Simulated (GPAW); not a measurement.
## How little is enough? Convergence of the optics of GaN

Aim: the cheapest settings that give the static response of GaN within 1 % of the best run.

Main program and level: GPAW 26.7.0; DFT, PBE, plane-wave PAW (GPAW data sets), scalar-relativistic, RPA, optical limit.

**1. The structure**

Symmetry: F-43m, No. 216, cubic system. Conventional cell: a = 4.507 Å, b = 4.507 Å, c = 4.507 Å, α = 90.00°, β = 90.00°, γ = 90.00°. Nearest to Ga lie 4 N at 1.95 Å. Nearest to N lie 4 Ga at 1.95 Å. Farther neighbours and most contacts between anions are not listed.

As a file:

```
Ga N
1.0
     0.00000    2.25350    2.25350
     2.25350    0.00000    2.25350
     2.25350    2.25350    0.00000
Ga N
1 1
Direct
  0.00000 0.00000 0.00000
  0.25000 0.25000 0.25000
```

**2. Ground state**

The self-consistent density comes first; it also tells whether there is a gap, which decides the occupations and the need for a Drude term.

File gs.py:

```python
from ase import Atoms
from ase.dft.bandgap import bandgap
from gpaw import GPAW, PW, FermiDirac

atoms = Atoms(['Ga', 'N'],
              cell=[[0.000000000000, 2.253500607500, 2.253500607500],
                    [2.253500607500, 0.000000000000, 2.253500607500],
                    [2.253500607500, 2.253500607500, 0.000000000000]],
              scaled_positions=[[0.000000000000, 0.000000000000, 0.000000000000],
                                [0.250000000000, 0.250000000000, 0.250000000000]],
              pbc=[True, True, True])
atoms.calc = GPAW(mode=PW(500), xc='PBE', kpts={'size': (9, 9, 9), 'gamma': True},
                  occupations=FermiDirac(0.05), maxiter=150, txt='gs.txt')
print('energy (eV)', atoms.get_potential_energy())
print('Fermi level (eV)', atoms.calc.get_fermi_level())
print('valence electrons', atoms.calc.get_number_of_electrons())
print('gap (eV)', bandgap(atoms.calc, output=None)[0])
print('direct gap (eV)', bandgap(atoms.calc, direct=True, output=None)[0])
atoms.calc.write('gs.gpw')
```

The run is started by

```sh
OMP_NUM_THREADS=1 python gs.py
```

Numbers of over 12 decimals in the logs are rounded to 6 here.

What it wrote:

```text
__  _  _
 | _ |_)|_||  |
 |__||  | ||/\| - 26.7.0

Versions:
  Python: 3.12.14
  ASE:    3.29.0
  Numpy:  2.5.5
  Scipy:  1.18.1
  Libxc:  7.0.0

Input parameters:
  mode=PW(ecut=500.0),
  kpts=MonkhorstPack(size=(9, 9, 9), gamma=True),
  maxiter=150,
  occupations=Occupations(name='fermi-dirac', width=0.05, fixmagmom=False),
  xc=XC(name='PBE')

Diagonalizing LCAO Hamiltonian
Converting LCAO to pw mode

           N
[...]
|          1 |         6.454 |     2.000 |
|          2 |         6.454 |     2.000 |
[...]
|          6 |        16.806 |     0.000 |
|          7 |        16.806 |     0.000 |

Gap: 1.709 eV
Transition (v -> c):
  (s=0, k=0, n=3, [0.00, 0.00, 0.00]) -> (s=0, k=0, n=4, [0.00, 0.00, 0.00])
No difference between direct/indirect transitions

--- standard output ---
energy (eV) -11.491721
Fermi level (eV) 7.332939
valence electrons 8.0
gap (eV) 1.708825
direct gap (eV) 1.708825
[key lines of the parts left out:]
Converged in 8 steps
Free energy:     -11.491721
dipole moment: (-12.585783, -12.585783, -12.585783)  # |e|*Ang
```

It took 5.3 s on 1 thread of Arm Neoverse V1, shared host; peak memory 0.12 GiB.

There is a gap, 1.71 eV on this mesh (points off the mesh can give less), so no carriers' term is needed.

**3. Bands for the response**

The response needs many more empty bands than the density does.

File nscf.py:

```python
from ase.dft.bandgap import bandgap
from gpaw import GPAW, FermiDirac

calc = GPAW('gs.gpw').fixed_density(kpts={'size': (13, 13, 13), 'gamma': True}, nbands=31, convergence={'bands': 25},
                                    occupations=FermiDirac(0.001), txt='nscf.txt')
print('gap (eV)', bandgap(calc, output=None)[0])
print('direct gap (eV)', bandgap(calc, direct=True, output=None)[0])
print('top band over the Fermi level (eV)', min(calc.get_eigenvalues(kpt=k)[24] for k in range(len(calc.get_ibz_k_points()))) - calc.get_fermi_level())
calc.write('full.gpw', mode='all')
```

The run is started by

```sh
OMP_NUM_THREADS=1 python nscf.py
```

What it wrote:

```text
Diagonalizing LCAO Hamiltonian
Converting LCAO to pw mode
convergence criteria:
- Maximum integral of absolute [eigenst]ate change: 4e-08 eV^2 / valence electron
maximum number of iterations: 150

SCF iterations
|iter     |      energy | eigst |  dens |
|iter:   1||             | +3.44 |       |
|iter:   2||             | +1.67 |       |
|iter:   3||             | -0.61 |       |
|iter:   4||             | -2.08 |       |
|iter:   5||             | -3.76 |       |
|iter:   6||             | -4.99 |       |
|iter:   7||             | -6.57 |       |
|iter:   8||             | -7.50c|       |
SCF steps: 8
  __  _  _
 | _ |_)|_||  |
 |__||  | ||/\| - 26.7.0

Versions:
  Python: 3.12.14
  ASE:    3.29.0
  Numpy:  2.5.5
  Scipy:  1.18.1
  Libxc:  7.0.0

Input parameters:
  mode=PW(ecut=500.0),
  convergence={'bands': 25},
  gpts=array([18, 18, 18]),
  kpts=MonkhorstPack(size=(13, 13, 13), gamma=True),
  maxiter=150,
  nbands=31,
  occupations=Occupations(name='fermi-dirac', width=0.001, fixmagmom=False),
  parallel={},
  xc=XC(name='PBE')

--- standard output ---
gap (eV) 1.708825
direct gap (eV) 1.708825
top band over the Fermi level (eV) 40.098703
```

Run time: 31 s. Hardware: 1 thread; peak memory 0.16 GiB.

**4. Dielectric function, RPA**

Transitions between filled and empty bands, summed over the zone, give the optical response, so mesh, band count and broadening shape it.

The induced potential is part of this response.

File df.py:

```python
from gpaw.response.df import DielectricFunction

df = DielectricFunction('full.gpw', frequencies={'type': 'nonlinear', 'domega0': 0.03, 'omega2': 8},
                        ecut=60,
                        eta=0.15,
                        nbands=25,
                        txt='df.txt')
for direction in ['x']:
    df.get_dielectric_function(xc='RPA', direction=direction, filename=f'df_{direction}.csv')
```

The run is started by

```sh
OMP_NUM_THREADS=1 python df.py
```

What it wrote:

```text
Using integrator: PointIntegrator
NonLinearFrequencyDescriptor(from 0.000 to 65.973 eV, 499 points)
Nonperiodic BCs:  [False False False]
Using integrator: PointIntegrator
NonLinearFrequencyDescriptor(from 0.000 to 65.973 eV, 499 points)
Nonperiodic BCs:  [False False False]

Calculating chi0 body with:
    Ground state adapter containing:
    Number of spins: 1
    Number of kpoints: 2197
    Number of irreducible kpoints: 84
    Number of completely occupied states: 4
    Number of partially occupied states: 4

    Linear response parametrization:
    q_c: [0.0, 0.0, 0.0]
[...]
Calculating chi0 optical extensions with:
    Ground state adapter containing:
    Number of spins: 1
    Number of kpoints: 2197
    Number of irreducible kpoints: 84
    Number of completely occupied states: 4
    Number of partially occupied states: 4

    Linear response parametrization:
    Number of frequency points: 499
    Planewave cutoff: 60.0
    Number of bands: 25
    Number of planewaves: 27
    Broadening (eta): 0.15
Integrating chi0 head and wings.

Symmetries of q_c:
    Direct symmetries (Uq -> q): 24
    Indirect symmetries (TUq -> q): 24
In total 48 allowed symmetries.

84 groups of equivalent kpoints. 96.176604% reduction.

Integral kind: spectral function wings
```

It took 4.8 s on 1 thread; peak memory 0.21 GiB.

Values under the direct gap are tails of Lorentzian lines. The Im ε, E ∥ x by photon energy; read off at these points:

photon energy (eV), Im ε, E ∥ x and a bar:
```
     0.00       0.00 
     0.50       0.03 
     1.00       0.08 
     1.50       0.36 #
     2.00       0.49 ##
     2.50       1.63 ######
     3.00       1.46 #####
     3.50       2.39 #########
     4.00       1.82 #######
     4.50       2.82 ###########
     5.00       2.60 ##########
     5.50       4.30 ################
     6.00       6.30 ########################
     6.12       6.93 ##########################
     6.50       6.38 ########################
     7.00       7.54 ############################
     7.21       8.01 ##############################
     7.50       6.35 ########################
     7.79       7.00 ##########################
     8.00       6.28 ########################
     8.50       2.93 ###########
     9.00       4.91 ##################
     9.50       5.57 #####################
     9.62       5.72 #####################
    10.00       5.18 ###################
    10.50       3.98 ###############
    11.00       4.22 ################
    11.50       5.01 ###################
    11.87       5.21 ###################
    12.00       5.16 ###################
    12.50       3.85 ##############
    13.00       3.24 ############
    13.50       2.47 #########
    14.00       1.84 #######
    14.50       1.64 ######
```

The most distinct maxima of the Im ε, E ∥ x lie at 3.59, 7.21, 9.62 and 11.87 eV, the highest at 7.21 eV. 

**5. K-mesh of the sum at mesh points**

A plain sum over mesh points converges slowly, because sharp features of the joint density of states are sampled at few places.

df.py: that of step 4 with these lines changed.

```diff
@@ -5,3 +5,3 @@
                         eta=0.15,
-                        nbands=25,
+                        nbands=18,
                         txt='df.txt')
```

Each run of this series follows a band step on its own mesh, and only the first axis is run.

```csv
k-mesh of the sum at mesh points,"electronic dielectric constant ε∞, mean over x, y and z (by symmetry where fewer were run)",against the last (%),curve against the last (%),time,memory (GiB)
5×5×5,7.88,+37.29,43.7,5.4 s,0.2
7×7×7,6.307,+9.88,22.9,7.8 s,0.2
9×9×9,5.91,+2.96,13.8,12 s,0.2
13×13×13,5.74,+0.00,0.0,36 s,0.21
```

The curve's departure is the area between Im ε of a run and of the last, over the area under the last, as far as both reach. Times are for 1 thread of Arm Neoverse V1, shared host, the bands' step included.

The Im ε has structure finer than the step of the table below, so its rows give means over 0.5 eV, whole bins alone (the curve runs from 0 to 15.0 eV). Peaks (eV: height): 5×5×5 1.73: 12.4, 4.11: 11.0, 5.51: 11.8, 6.18: 8.85, 6.99: 15.3, 7.67: 12.9, 11.87: 6.41; 9×9×9 5.22: 4.30, 6.55: 8.92, 7.10: 9.12, 7.85: 7.18, 9.09: 6.73, 10.24: 5.46, 11.56: 5.41; 13×13×13 3.59: 2.55, 7.21: 8.01, 9.62: 5.72, 11.87: 5.21.

The runs together. The Im ε by photon energy; means over each step:

```csv
photon energy (eV),5×5×5,9×9×9,13×13×13
0.5,0.158,0.0452,0.0322
1.0,0.602,0.145,0.0887
1.5,5.64,1.06,0.442
2.0,4.20,0.860,0.639
2.5,0.645,0.853,1.55
3.0,0.475,2.26,1.37
3.5,1.01,1.59,2.15
4.0,6.75,1.78,1.73
4.5,2.35,2.61,2.55
5.0,1.99,3.49,2.82
5.5,8.27,3.50,3.92
6.0,5.82,5.42,5.82
6.5,4.49,7.37,6.63
7.0,10.6,7.53,7.66
7.5,8.54,6.24,6.77
8.0,4.46,5.89,5.91
8.5,1.91,3.47,3.38
9.0,4.33,5.41,4.87
9.5,5.00,5.22,5.58
10.0,4.61,4.77,5.11
10.5,4.41,4.46,3.95
11.0,3.70,3.74,4.14
11.5,5.07,5.03,4.90
12.0,5.58,4.74,5.11
12.5,3.49,4.54,3.93
13.0,3.06,3.15,3.13
13.5,3.18,2.23,2.45
14.0,2.57,2.01,1.85
14.5,1.66,1.66,1.60
```

The last two runs still differ by 3.0 %, so the k-mesh of the sum at mesh points isn't converged to 1 % within this series. The curve still moves by 14 % between the last two runs.

**6. Number of bands**

Each empty band adds transitions at higher energy and a little to the static response.

df.py: that of step 5 with these lines changed.

```diff
@@ -5,3 +5,3 @@
                         eta=0.15,
-                        nbands=18,
+                        nbands=6,
                         txt='df.txt')
```

The other runs of the series differ from it in this setting alone.

```csv
number of bands,"electronic dielectric constant ε∞, mean over x, y and z (by symmetry where fewer were run)",against the last (%),time,memory (GiB)
6 bands,5.08,-11.50,34 s,0.2
7 bands,5.409,-5.78,34 s,0.2
10 bands,5.709,-0.54,34 s,0.2
17 bands,5.735,-0.10,35 s,0.21
25 bands,5.74,+0.00,36 s,0.21
```

Times are for 1 thread of Arm Neoverse V1, shared host, the bands' step included.

The runs together. Table of Im ε by photon energy; read off at these points:

```csv
photon energy (eV),6 bands,10 bands,25 bands
0.00,0,0,0
0.20,0.0115,0.0118,0.0119
0.40,0.0237,0.0245,0.0245
0.60,0.0379,0.0390,0.0392
0.80,0.0557,0.0574,0.0576
1.00,0.0812,0.0835,0.0838
1.20,0.125,0.128,0.129
1.40,0.228,0.234,0.234
1.60,0.591,0.603,0.606
1.80,0.705,0.720,0.722
2.00,0.474,0.485,0.488
2.20,0.815,0.836,0.840
2.40,1.88,1.93,1.94
2.60,1.33,1.37,1.37
2.80,1.26,1.29,1.30
3.00,1.41,1.45,1.46
3.20,1.30,1.34,1.35
3.40,1.93,1.99,2.00
3.60,2.46,2.53,2.54
3.80,1.79,1.84,1.85
4.00,1.77,1.81,1.82
4.20,1.50,1.54,1.55
4.40,2.53,2.60,2.61
4.60,2.63,2.70,2.71
4.80,2.62,2.69,2.70
5.00,2.53,2.59,2.60
5.20,3.16,3.23,3.25
5.40,3.95,4.02,4.03
5.52,4.23,4.29,4.30
5.60,3.90,3.95,3.96
5.80,4.02,4.08,4.09
6.00,6.22,6.29,6.30
6.12,6.87,6.92,6.93
6.20,6.56,6.60,6.61
```

From 10 bands on, the result stays within 1 % of the last run, at 95 % of its time.

**7. Local-field cutoff**

This series holds local fields. The dielectric matrix grows with this cutoff, and its cost grows faster.

File df.py:

```python
from gpaw.response.df import DielectricFunction

df = DielectricFunction('full.gpw', frequencies={'type': 'nonlinear', 'domega0': 0.03, 'omega2': 8},
                        ecut=10,
                        eta=0.15,
                        nbands=25,
                        txt='df.txt')
for direction in ['x']:
    df.get_dielectric_function(xc='RPA', direction=direction, filename=f'df_{direction}.csv')
```

The other runs of the series differ from it in this setting alone.

```csv
local-field cutoff,"electronic dielectric constant ε∞, mean over x, y and z (by symmetry where fewer were run)",against the last (%),main peak (eV),curve against the last (%),time,memory (GiB)
10 eV,6.03,+8.13,7.17,14.9,36 s,0.2
20 eV,6.03,+8.13,7.17,14.9,36 s,0.2
40 eV,5.824,+4.44,7.17,7.1,36 s,0.2
60 eV,5.74,+2.93,7.19,4.4,36 s,0.21
100 eV,5.617,+0.73,7.20,1.1,37 s,0.27
150 eV,5.577,+0.00,7.20,0.0,39 s,0.48
```

Times are for 1 thread of Arm Neoverse V1, shared host, the bands' step included.

The runs together. The Im ε by photon energy; read off at these points:

```csv
photon energy (eV),10 eV,60 eV,150 eV
0.00,0,0,0
0.50,0.0324,0.0315,0.0295
1.00,0.0856,0.0838,0.0785
1.50,0.364,0.361,0.341
2.00,0.494,0.488,0.456
2.50,1.64,1.63,1.52
3.00,1.48,1.46,1.33
3.50,2.43,2.39,2.15
4.00,1.84,1.82,1.65
4.50,2.90,2.82,2.49
5.00,2.69,2.60,2.30
5.50,4.45,4.30,3.84
6.00,6.76,6.30,5.51
6.12,7.27,6.93,6.28
6.50,6.90,6.38,5.94
7.00,7.94,7.54,7.34
7.15,8.45,7.98,7.88
7.21,8.42,8.01,7.99
7.50,6.59,6.35,6.46
7.79,7.31,7.00,7.19
8.00,6.42,6.28,6.65
8.50,3.35,2.93,3.07
9.00,6.47,4.91,4.84
9.22,7.21,5.49,5.41
9.50,7.11,5.57,5.58
9.62,7.19,5.72,5.77
10.00,6.07,5.18,5.29
10.50,4.77,3.98,4.08
11.00,5.33,4.22,4.29
11.40,6.20,4.91,4.98
11.50,6.04,5.01,5.08
12.00,5.11,5.16,5.26
12.50,3.22,3.85,3.94
13.00,2.80,3.24,3.29
13.50,2.03,2.47,2.51
14.00,1.59,1.84,1.86
14.50,1.41,1.64,1.66
```

From 100 eV on, the result stays within 1 % of the last run, at 94 % of its time. The whole curve is within 5 % from 60 eV on. The first 2 runs hold no local fields at all, since the cutoff lies under the shortest reciprocal vector.

**8. Results**

```
k-mesh of the sum at mesh points : not converged (5.740, 36 s)
number of bands                  : 10 bands (5.709, 34 s)
local-field cutoff               : 100 eV (5.617, 37 s)
```

**Reading.** Settings that hold the static response within 1 %: number of bands: 10 bands; local-field cutoff: 100 eV. Not converged here: k-mesh of the sum at mesh points. The static response is most sensitive to the k-mesh of the sum at mesh points, where the cheapest run is off by 37.3 %. For the whole curve within 5 %: local-field cutoff: 60 eV. Converging each setting alone doesn't prove that they hold together. Convergence concerns the numerics only. Excitons and phonon-assisted transitions are missing; PBE gaps are as a rule too small, which pulls the onset down and ε∞ up. The sum runs over mesh points, so small or evenly spaced maxima can still be ripples of the mesh.

[Machine, clock and banner lines and Python warnings are left out of the logs.]

[Logs are printed without paths, hosts, clocks, repeated set-up lines and the standing remarks that a program may print on its own settings, such as how far it seeks lower states.]

[Hosts, paths, dates, database ids (printed as entryN), source tags and the programs' standing remarks are cut or masked in the printed files.]
